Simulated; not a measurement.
# BAs under uniaxial strain along [110]

How do the gap, the valleys and the masses of BAs change under stress along [110]? The cell was relaxed beforehand at this level; its volume lies 0.3 % over that of the starting entry.

Main program and level: unnamed code; DFT r2SCAN, spin-orbit coupling, plane waves, PAW; PAW set soft_1.

## (1) The structure

The structure is cubic, space group F-43m (No. 216). The conventional cell has a = 4.782 Å, b = 4.782 Å, c = 4.782 Å, α = 90.00°, β = 90.00°, γ = 90.00°. Nearest to B lie 4 As at 2.07 Å. Nearest to As lie 4 B at 2.07 Å. Farther neighbours are not listed.

## (2) Tighter thresholds

The runs that follow take small differences, which need a base closer to rest than an ordinary relaxation gives.

input.yaml reads:

```yaml
crystal:
  lattice:
    - [0.0, 2.3912138753, 2.3912138753]
    - [2.3912138753, 0.0, 2.3912138753]
    - [2.3912138753, 2.3912138753, 0.0]
  atoms:
    - { symbol: B, position: [0.0, 0.0, 0.0] }
    - { symbol: As, position: [0.75, 0.75, 0.75] }
kpoints:
  mp_grid: { grid: [8, 8, 8] }
hamiltonian:
  xc: r2scan
  pseudopotentials: { kind: paw_fr, paw: { folder: soft_1 } }
scf:
  occupations: { method: fixed }
output:
  forces: true
  stress: true
  eigenvalues: true
magnetization:
  noncollinear: true
  spin_orbit: true
relax:
  adjacent_minimum: "off"
  f_tol: 0.001
  max_steps: 60
  cell: { stress_tol: 0.01 }
```

Command:

```
dft run input.yaml --threads 4 --pin off --max-ram 9216MiB --backend cpu --events-out ev --progress --plain --runs-dir out
```

Numbers of over 12 decimals in the logs are rounded to 6 here.

What it wrote:

```text
Engine: dft, x86_64-unknown-linux-gnu
Pseudopotentials: kind: paw_fr
Pseudopotential: B, paw, valence charge 3, recommended cutoff 500 eV (meta_gga), soft_1/B.paw
Pseudopotential: As, paw, valence charge 15, recommended cutoff 500 eV (meta_gga), soft_1/As.paw
Functional definition: r2SCAN
  parameter k0 = 0.174
  parameter k1 = 0.065
  parameter a1 = 4.9479
[...]
F+E_penalty+E_count = -5018.34356147 eV   max|allowed force component| = 2.125e-16 eV/Å   (the final SCF, on the basis selected at the relaxed cell)
  cell:  # Å, volume = 27.3455 Å³
    - [0.0, 2.3912138753, 2.3912138753]
    - [2.3912138753, 0.0, 2.3912138753]
    - [2.3912138753, 2.3912138753, 0.0]
  atoms:
    - { symbol: B, position: [0.0, 0.0, 0.0] }
    - { symbol: As, position: [0.75, 0.75, 0.75] }
[key lines of the parts left out:]
SCF converged after 5 iterations
Magnetization: |M| = 0.0000 μB,  M = (+0.0000, +0.0000, +0.0000) μB
Free energy (F): -5018.343561 eV
Fermi energy:    10.626505 eV
P = ⅓ Tr σ = 0.0011 GPa (0.011 kbar)
```

Elapsed: 26 s, on 4 threads of Intel Xeon at 2.50GHz (Skylake/Cascade Lake), shared host; peak memory 0.55 GiB.

Little changed from the start: no atom moved by 0.005 Å and no cell edge by 0.1 %.

This step gave:

```yaml
free_energy: -5018.3436 eV
pressure: 0.001100 GPa
energy_per_atom: -2509.1718 eV
volume_per_atom: 13.67 Å³/atom
vbm_k: 0, 0, 0
cbm_k: 0, 0.375, 0.375
gap_on_the_ground_state_mesh: 1.318 eV
direct_gap_on_the_ground_state_mesh: 3.237 eV
```

## (3) Cell, strain +0 %

A single point: the atoms stay put, and the electrons are solved self-consistently.

The unstrained member of the series.

Edit input.yaml of step 2 so:

```diff
@@ -14,3 +14,3 @@
 scf:
-  occupations: { method: fixed }
+  occupations: { method: gaussian, width: 0.02 }
 output:
@@ -22,6 +22 @@
   spin_orbit: true
-relax:
-  adjacent_minimum: "off"
-  f_tol: 0.001
-  max_steps: 60
-  cell: { stress_tol: 0.01 }
```

What it wrote:

```text
[...]
Crystal: 2 atoms, lattice volume = 27.345 Å³
Basis set: ecut = 500 eV, 725 PW (Γ), exchange–correlation on 100×100×100 points (64 copies of the dense FFT grid, shifted against one another)
Bands: 26, of which v1, the nominal top of the filled ones, is band 18 counted from 1 (17 counted from 0)
[...]
k-point 1: bands = [... 14 lower, 10.0242, 10.0242, 10.1598, 10.1615, 14.1943, 14.1943, 14.5557, 14.5557, ... 4 higher]
  k-point 2: bands = [... 14 lower, 9.2658, 9.2658, 9.4064, 9.4085, 13.8898, 13.8898, 15.4076, 15.4076, ... 4 higher]
  k-point 28: bands = [... 14 lower, 4.7646, 4.9057, 5.1439, 5.1608, 16.2579, 16.2654, 17.0007, 17.0029, ... 4 higher]
[key lines of the parts left out:]
SCF converged after 8 iterations
Magnetization: |M| = 0.0000 μB,  M = (+0.0000, +0.0000, +0.0000) μB
Free energy (F): -5018.343561 eV
Fermi energy:    11.285308 eV
P = ⅓ Tr σ = 0.0011 GPa (0.011 kbar)
```

Wall time 16 s (4 threads); peak memory 0.52 GiB.

The pressure is 0.00 GPa.

The run ends at a pressure of 0.00 GPa.

## (4) Band edges, strain +0 %

The curvature is taken from levels at small steps around each extremum, in 13 directions and at two step lengths.

input.yaml, the sections that differ from step 3:

```yaml
scf:
  occupations: { method: gaussian, width: 0.01 }
  n_extra_bands: 16
output:
  eigenvalues: true
  eigenstates:
    kpoints:
      - [0.0, 0.3965997, 0.3965997]
      - [0.0, 0.399644288, 0.399644288]
      - [0.003044588, 0.3965997, 0.399644288]
      - [0.003044588, 0.399644288, 0.3965997]
      - [0.002152849, 0.398752549, 0.400905398]
      - [-0.002152849, 0.398752549, 0.3965997]
      - [0.002152849, 0.400905398, 0.398752549]
      - [-0.002152849, 0.3965997, 0.398752549]
      [... 98 more points cut here ...]
checkpoint:
  read: start.run
  write: ck
  compress: false
  write_wavefunctions: false
  write_every: 100000
# crystal, kpoints, hamiltonian, magnetization: as in step 3
```

What it wrote:

```text
[...]
Crystal: 2 atoms, lattice volume = 27.345 Å³
Basis set: ecut = 500 eV, 725 PW (Γ), exchange–correlation on 100×100×100 points (64 copies of the dense FFT grid, shifted against one another)
Bands: 34, of which v1, the nominal top of the filled ones, is band 18 counted from 1 (17 counted from 0)
Symmetry: 24 space group operations + 24 with time reversal
[...]
k-point 0: bands = [... 14 lower, 10.6265, 10.6265, 10.6265, 10.6265, 13.8637, 13.8637, 14.0633, 14.0633, ... 12 higher]
  k-point 1: bands = [... 14 lower, 10.0242, 10.0242, 10.1598, 10.1615, 14.1943, 14.1943, 14.5557, 14.5557, ... 12 higher]
  k-point 2: bands = [... 14 lower, 9.2658, 9.2658, 9.4064, 9.4085, 13.8898, 13.8898, 15.4076, 15.4076, ... 12 higher]
  k-point 28: bands = [... 14 lower, 4.7646, 4.9057, 5.1439, 5.1608, 16.2579, 16.2654, 17.0007, 17.0029, ... 12 higher]
[key lines of the parts left out:]
SCF converged after 2 iterations
Magnetization: |M| = 0.0000 μB,  M = (+0.0000, +0.0000, +0.0000) μB
Free energy (F): -5018.343561 eV
Fermi energy:    11.285432 eV
```

Elapsed: 21 s, on 4 threads; peak memory 0.53 GiB.

Principal masses from central differences at 0.008 and 0.03 1/Å; none where several bands meet, where no mass tensor could be fitted or where the gap at the point is too small for a parabola. Band extrema:

```tsv
band	point	k1	k2	k3	valleys in the zone	degeneracy	E - E_VBM (eV)	direct gap there (eV)	m1 (m_e)	m2 (m_e)	m3 (m_e)	DOS mass of one valley (m_e)	conductivity mass (m_e)	non-parabolicity (1/eV)
conduction	Γ-X	0	0.3966	0.3966	6	2	1.306	5.354	0.209	0.209	1.07	0.359	0.285	-
valence	Γ	0	0	0	1	4	0	3.237	-	-	-	-	-	-
```

The gap is 1.306 eV.

## (5) Cell, strain -0.5 %

The strain along the axis is imposed. The two axes across it are adjusted in a few runs until their stresses vanish, with the ions relaxed where symmetry leaves them free; the last run is shown.

The cell differs from the one that the last finished run ended in (c 3.382 → 3.365 Å; other edges change by under 0.2 %).

input.yaml, the sections that differ from step 4:

```yaml
crystal:
  lattice:
    - [-0.0060805207, 2.3853383266, 2.3939309187]
    - [2.3853383266, -0.0060805207, 2.3939309187]
    - [2.3792578059, 2.3792578059, 0.0]
  atoms:
    - { symbol: B, position: [0.0, 0.0, 0.0] }
    - { symbol: As, position: [0.75, 0.75, 0.75] }
scf:
  occupations: { method: gaussian, width: 0.02 }
output:
  forces: true
  stress: true
  eigenvalues: true
relax:
  adjacent_minimum: "off"
  f_tol: 0.001
  max_steps: 60
# kpoints, hamiltonian, magnetization: as in step 4
# checkpoint: removed
```

What it wrote:

```text
[...]
k-point 94: bands = [... 14 lower, 6.2498, 6.2498, 6.4038, 6.4038, 12.2305, 12.2305, 12.3744, 12.3744, ... 4 higher]
--- Relaxed structure (4 steps of the walk, 4 accepted, 0 SCFs on fresh bases) ---
  F+E_penalty+E_count = -5018.34287055 eV   max|allowed force component| = 3.276e-5 eV/Å
  atoms:
    - { symbol: B, position: [0.00020834, 0.00020834, -0.00020834] }
    - { symbol: As, position: [0.749792, 0.749792, 0.750208] }
[key lines of the parts left out:]
SCF converged after 2 iterations
Magnetization: |M| = 0.0000 μB,  M = (+0.0000, +0.0000, +0.0000) μB
Free energy (F): -5018.342871 eV
Fermi energy:    11.344239 eV
P = ⅓ Tr σ = 0.5428 GPa (5.428 kbar)
```

Wall time 86 s (4 threads); peak memory 0.64 GiB.

No atom moved by 0.005 Å in the relaxation.

With a free strain of +0.01 % and +0.11 %, built into this cell, the stress on the free axes is gone.

## (6) Band edges, strain -0.5 %

input.yaml reads:

```yaml
crystal:
  lattice:
    - [-0.0060805207, 2.3853383266, 2.3939309187]
    - [2.3853383266, -0.0060805207, 2.3939309187]
    - [2.3792578059, 2.3792578059, 0.0]
  atoms:
    - { symbol: B, position: [0.0002083397, 0.0002083397, -0.0002083397] }
    - { symbol: As, position: [0.7497916603, 0.7497916603, 0.7502083397] }
kpoints:
  mp_grid: { grid: [8, 8, 8] }
hamiltonian:
  xc: r2scan
  pseudopotentials: { kind: paw_fr, paw: { folder: soft_1 } }
scf:
  occupations: { method: gaussian, width: 0.01 }
  n_extra_bands: 16
output:
  eigenvalues: true
  eigenstates:
    kpoints:
      - [0.000221276, 0.397416906, 0.397638182]
      - [0.000213534, 0.400454013, 0.400667547]
      - [0.003258383, 0.397409164, 0.400667547]
      - [0.003269323, 0.400464954, 0.397638182]
      - [0.00236336, 0.399558991, 0.401922351]
      - [-0.001931758, 0.39956994, 0.397638182]
      - [0.002371096, 0.40171976, 0.399780267]
      - [-0.001939494, 0.39740917, 0.399780267]
      [... 151 more points cut here ...]
magnetization:
  noncollinear: true
  spin_orbit: true
checkpoint:
  read: start.run
  write: ck
  compress: false
  write_wavefunctions: false
  write_every: 100000
```

What it wrote:

```text
[...]
Crystal: 2 atoms, lattice volume = 27.242 Å³
Basis set: ecut = 500 eV, 713 PW (Γ), exchange–correlation on 100×100×100 points (64 copies of the dense FFT grid, shifted against one another)
Bands: 34, of which v1, the nominal top of the filled ones, is band 18 counted from 1 (17 counted from 0)
Symmetry: 4 space group operations + 4 with time reversal
[...]
k-point 0: bands = [... 14 lower, 10.6691, 10.6691, 10.7052, 10.7052, 13.9196, 13.9196, 14.1075, 14.1075, ... 12 higher]
  k-point 1: bands = [... 14 lower, 10.0698, 10.0727, 10.2065, 10.2083, 14.2473, 14.2533, 14.6013, 14.6085, ... 12 higher]
  k-point 2: bands = [... 14 lower, 9.3048, 9.3056, 9.4468, 9.4489, 13.9387, 13.9390, 15.4645, 15.4667, ... 12 higher]
  k-point 94: bands = [... 14 lower, 6.2498, 6.2498, 6.4038, 6.4038, 12.2305, 12.2305, 12.3744, 12.3744, ... 12 higher]
[key lines of the parts left out:]
SCF converged after 2 iterations
Magnetization: |M| = 0.0000 μB,  M = (+0.0000, +0.0000, +0.0000) μB
Free energy (F): -5018.342871 eV
Fermi energy:    11.344399 eV
```

The job ended after 39 s (4 threads; peak memory 0.65 GiB).

Principal masses from central differences at 0.008 and 0.03 1/Å; none where several bands meet, where no mass tensor could be fitted or where the gap at the point is too small for a parabola; none for the valence maximum, since another band lies close below it and the curvature changes within a few kT or between the two step lengths. Band extrema:

```tsv
band	point	k1	k2	k3	valleys in the zone	degeneracy	E - E_VBM (eV)	direct gap there (eV)	m1 (m_e)	m2 (m_e)	m3 (m_e)	DOS mass of one valley (m_e)	conductivity mass (m_e)	non-parabolicity (1/eV)
conduction	Γ-X	2.00e-4	0.3974	0.3976	4	2	1.267	5.362	0.208	0.209	1.06	0.359	0.285	-
conduction	Γ-X	0.3982	0.3982	0	2	2	1.314	5.37	0.196	0.223	1.08	0.361	0.285	-
valence	Γ	0	0	0	1	2	0	3.215	-	-	-	-	-	-
```

The gap is 1.267 eV, -40 meV against the first member of the series.

## (7) Cell, strain +0.5 %

The cell differs from the one that the last finished run ended in (c 3.365 → 3.399 Å, α 60.1 → 59.9°, β 60.1 → 59.9°; other edges change by under 0.2 %).

input.yaml, the sections that differ from step 6:

```yaml
crystal:
  lattice:
    - [0.0060805207, 2.397089424, 2.3884968319]
    - [2.397089424, 0.0060805207, 2.3884968319]
    - [2.4031699447, 2.4031699447, 0.0]
  atoms:
    - { symbol: B, position: [0.0, 0.0, 0.0] }
    - { symbol: As, position: [0.75, 0.75, 0.75] }
scf:
  occupations: { method: gaussian, width: 0.02 }
output:
  forces: true
  stress: true
  eigenvalues: true
relax:
  adjacent_minimum: "off"
  f_tol: 0.001
  max_steps: 60
# kpoints, hamiltonian, magnetization: as in step 6
# checkpoint: removed
```

What it wrote:

```text
[...]
Crystal: 2 atoms, lattice volume = 27.449 Å³
Basis set: ecut = 500 eV, 725 PW (Γ), exchange–correlation on 100×100×100 points (64 copies of the dense FFT grid, shifted against one another)
Bands: 26, of which v1, the nominal top of the filled ones, is band 18 counted from 1 (17 counted from 0)
[...]
k-point 94: bands = [... 14 lower, 6.1184, 6.1184, 6.2709, 6.2709, 12.0631, 12.0631, 12.1996, 12.1996, ... 4 higher]
--- Relaxed structure (4 steps of the walk, 4 accepted, 0 SCFs on fresh bases) ---
  F+E_penalty+E_count = -5018.34288798 eV   max|allowed force component| = 3.124e-5 eV/Å
  atoms:
    - { symbol: B, position: [-0.000202714, -0.000202714, 0.000202714] }
    - { symbol: As, position: [0.750203, 0.750203, 0.749797] }
[key lines of the parts left out:]
SCF converged after 2 iterations
Magnetization: |M| = 0.0000 μB,  M = (+0.0000, +0.0000, +0.0000) μB
Free energy (F): -5018.342888 eV
Fermi energy:    11.219584 eV
P = ⅓ Tr σ = -0.5245 GPa (-5.245 kbar)
```

The job ended after 80 s (4 threads; peak memory 0.65 GiB; 4.3 min of CPU time).

No atom moved by 0.005 Å in the relaxation.

With a free strain of -0.01 % and -0.11 %, built into this cell, the stress on the free axes is gone.

## (8) Band edges, strain +0.5 %

input.yaml reads:

```yaml
crystal:
  lattice:
    - [0.0060805207, 2.397089424, 2.3884968319]
    - [2.397089424, 0.0060805207, 2.3884968319]
    - [2.4031699447, 2.4031699447, 0.0]
  atoms:
    - { symbol: B, position: [-0.0002027136, -0.0002027136, 0.0002027136] }
    - { symbol: As, position: [0.7502027136, 0.7502027136, 0.7497972864] }
kpoints:
  mp_grid: { grid: [8, 8, 8] }
hamiltonian:
  xc: r2scan
  pseudopotentials: { kind: paw_fr, paw: { folder: soft_1 } }
scf:
  occupations: { method: gaussian, width: 0.01 }
  n_extra_bands: 16
output:
  eigenvalues: true
  eigenstates:
    kpoints:
      - [-0.000221384, 0.397189358, 0.396967975]
      - [-0.000213642, 0.400241427, 0.400027786]
      - [0.002830686, 0.3971971, 0.400027786]
      - [0.002819745, 0.400230487, 0.396967975]
      - [0.00194223, 0.399352971, 0.401295201]
      - [-0.002374048, 0.399342022, 0.396967975]
      - [0.001934494, 0.4014979, 0.399131588]
      - [-0.002366312, 0.397197094, 0.399131588]
      [... 151 more points cut here ...]
magnetization:
  noncollinear: true
  spin_orbit: true
checkpoint:
  read: start.run
  write: ck
  compress: false
  write_wavefunctions: false
  write_every: 100000
```

What it wrote:

```text
[...]
Crystal: 2 atoms, lattice volume = 27.449 Å³
Basis set: ecut = 500 eV, 725 PW (Γ), exchange–correlation on 100×100×100 points (64 copies of the dense FFT grid, shifted against one another)
Bands: 34, of which v1, the nominal top of the filled ones, is band 18 counted from 1 (17 counted from 0)
Symmetry: 4 space group operations + 4 with time reversal
[...]
k-point 0: bands = [... 14 lower, 10.5535, 10.5535, 10.5845, 10.5845, 13.7951, 13.7951, 13.9741, 13.9741, ... 12 higher]
  k-point 1: bands = [... 14 lower, 9.9761, 9.9787, 10.1133, 10.1151, 14.1349, 14.1416, 14.4852, 14.4968, ... 12 higher]
  k-point 2: bands = [... 14 lower, 9.2254, 9.2261, 9.3675, 9.3695, 13.8413, 13.8417, 15.3422, 15.3450, ... 12 higher]
  k-point 94: bands = [... 14 lower, 6.1184, 6.1184, 6.2709, 6.2709, 12.0631, 12.0631, 12.1996, 12.1996, ... 12 higher]
[key lines of the parts left out:]
SCF converged after 2 iterations
Magnetization: |M| = 0.0000 μB,  M = (+0.0000, +0.0000, +0.0000) μB
Free energy (F): -5018.342888 eV
Fermi energy:    11.219665 eV
```

The job ended after 37 s (4 threads; peak memory 0.65 GiB; 2.3 min of CPU time).

Principal masses from central differences at 0.008 and 0.03 1/Å; none where several bands meet, where no mass tensor could be fitted or where the gap at the point is too small for a parabola; none for the valence maximum, since another band lies close below it and the curvature changes within a few kT or between the two step lengths. Band extrema:

```tsv
band	point	k1	k2	k3	valleys in the zone	degeneracy	E - E_VBM (eV)	direct gap there (eV)	m1 (m_e)	m2 (m_e)	m3 (m_e)	DOS mass of one valley (m_e)	conductivity mass (m_e)	non-parabolicity (1/eV)
conduction	Γ-X	-2.00e-4	0.3972	0.397	4	2	1.31	5.347	0.209	0.209	1.07	0.36	0.285	-
conduction	Γ-X	0.3977	0.3977	0	2	2	1.258	5.324	0.197	0.223	1.07	0.361	0.286	-
valence	Γ	0	0	0	1	2	0	3.211	-	-	-	-	-	-
```

The gap is 1.258 eV, -48 meV against the first member of the series.

## (9) Cell, strain -1 %

The cell differs from the one that the last finished run ended in (c 3.399 → 3.348 Å, α 59.9 → 60.3°, β 59.9 → 60.3°; other edges change by under 0.2 %).

input.yaml, the sections that differ from step 8:

```yaml
crystal:
  lattice:
    - [-0.0121610414, 2.379462778, 2.3966479622]
    - [2.379462778, -0.0121610414, 2.3966479622]
    - [2.3673017365, 2.3673017365, 0.0]
  atoms:
    - { symbol: B, position: [0.0, 0.0, 0.0] }
    - { symbol: As, position: [0.75, 0.75, 0.75] }
scf:
  occupations: { method: gaussian, width: 0.02 }
output:
  forces: true
  stress: true
  eigenvalues: true
relax:
  adjacent_minimum: "off"
  f_tol: 0.001
  max_steps: 60
# kpoints, hamiltonian, magnetization: as in step 8
# checkpoint: removed
```

What it wrote:

```text
[...]
Crystal: 2 atoms, lattice volume = 27.138 Å³
Basis set: ecut = 500 eV, 705 PW (Γ), exchange–correlation on 100×100×100 points (64 copies of the dense FFT grid, shifted against one another)
Bands: 26, of which v1, the nominal top of the filled ones, is band 18 counted from 1 (17 counted from 0)
[...]
k-point 94: bands = [... 14 lower, 6.2901, 6.2901, 6.4994, 6.4994, 12.2659, 12.2659, 12.5141, 12.5141, ... 4 higher]
--- Relaxed structure (4 steps of the walk, 4 accepted, 0 SCFs on fresh bases) ---
  F+E_penalty+E_count = -5018.34076539 eV   max|allowed force component| = 6.516e-5 eV/Å
  atoms:
    - { symbol: B, position: [0.000422311, 0.000422311, -0.000422311] }
    - { symbol: As, position: [0.749578, 0.749578, 0.750422] }
[key lines of the parts left out:]
SCF converged after 2 iterations
Magnetization: |M| = 0.0000 μB,  M = (+0.0000, +0.0000, +0.0000) μB
Free energy (F): -5018.340765 eV
Fermi energy:    11.406333 eV
P = ⅓ Tr σ = 1.1010 GPa (11.010 kbar)
```

Run time: 67 s. Hardware: 4 threads; peak memory 0.65 GiB.

Hardly anything moved in the relaxation; the energy changed by under 0.2 meV an atom.

With a free strain of +0.02 % and +0.23 %, built into this cell, the stress on the free axes is gone.

[end of part 1 of 3]

[Launcher and loader lines and one remark on files are left out of these logs.]

[Logs are printed without paths, hosts, clocks, repeated set-up lines and the standing remarks that a program may print on its own settings, such as how far it seeks lower states.]

[Hosts, paths, dates, database ids (printed as entryN), source tags and the programs' standing remarks are cut or masked in the printed files.]
